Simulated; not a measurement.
**A faulty run on Pnnm (COD entry) AlH3, size series (288 atoms)**

Program: an electronic-structure code. The cell: 72 Al and 216 H.

The input, input.yaml:

```yaml
crystal:
  lattice:
    - [16.1418, 0.0, 0.0]
    - [0.0, 14.711, 0.0]
    - [0.0, 0.0, 11.5502]
  atoms:
    - { symbol: Al, position: [0.0, 0.0, 0.25] }
    - { symbol: Al, position: [0.16667, 0.25, 0.0] }
    - { symbol: Al, position: [0.26247, 0.04243, 0.0] }
    - { symbol: Al, position: [0.07086, 0.45757, 0.0] }
    - { symbol: Al, position: [0.23753, 0.29243, 0.25] }
    - { symbol: Al, position: [0.09581, 0.20757, 0.25] }
    - { symbol: H, position: [0.0, 0.25, 0.25] }
    - { symbol: H, position: [0.16667, 0.0, 0.0] }
    - { symbol: H, position: [0.25407, 0.03885, 0.1544] }
    - { symbol: H, position: [0.07927, 0.46115, 0.1544] }
    - { symbol: H, position: [0.24593, 0.28885, 0.0956] }
    - { symbol: H, position: [0.0874, 0.21115, 0.0956] }
    - { symbol: H, position: [0.07927, 0.46115, 0.3456] }
    - { symbol: H, position: [0.25407, 0.03885, 0.3456] }
    - { symbol: H, position: [0.0874, 0.21115, 0.4044] }
    - { symbol: H, position: [0.24593, 0.28885, 0.4044] }
    - { symbol: H, position: [0.0312, 0.0651, 0.0] }
    - { symbol: H, position: [0.30213, 0.4349, 0.0] }
    [... 264 atom lines left out ...]
    - { symbol: H, position: [0.80213, 0.8151, 0.75] }
    - { symbol: H, position: [0.86453, 0.6849, 0.75] }
    - { symbol: H, position: [0.875, 0.63875, 0.5] }
    - { symbol: H, position: [0.79167, 0.86125, 0.5] }
    - { symbol: H, position: [0.95833, 0.88875, 0.75] }
    - { symbol: H, position: [0.70833, 0.61125, 0.75] }
kpoints:
  mp_grid: { grid: [1, 1, 1] }
hamiltonian:
  xc: pbe
scf:
  occupations: { method: tetrahedron }
  eigensolver: { kind: { support_functions: { accuracy: low } } }
  max_iter: 60
output:
  forces: true
```

Command:

```bash
$ dft run input.yaml --threads 4 --pin off --max-ram 8192MiB --backend cpu --events-out ev --progress --plain --runs-dir out
```

The log of the run:

```text
Error: scf.eigensolver.kind.support_functions with scf.occupations.method: tetrahedron|tetrahedron_uncorrected — tetrahedra are not implemented on support functions; set another scf.occupations.method, or use scf.eigensolver.kind: auto
```

Run time: 0.02 s. Hardware: 4 threads of Arm Neoverse V1, shared host; peak memory 0.023 GiB.

**Question.** What is wrong with this input, and how is it mended?

Tetrahedra on support functions: support_functions.accuracy = "low", scf.occupations.method = "tetrahedron" and scf.occupations.width removed.

The fix is to go back to the occupations of the reference.

The program refused it before any cycle.

[Logs are printed without paths, hosts, clocks, repeated set-up lines and the standing remarks that a program may print on its own settings, such as how far it seeks lower states.]

[Hosts, paths, dates, database ids (printed as entryN), source tags and the programs' standing remarks are cut or masked in the printed files.]
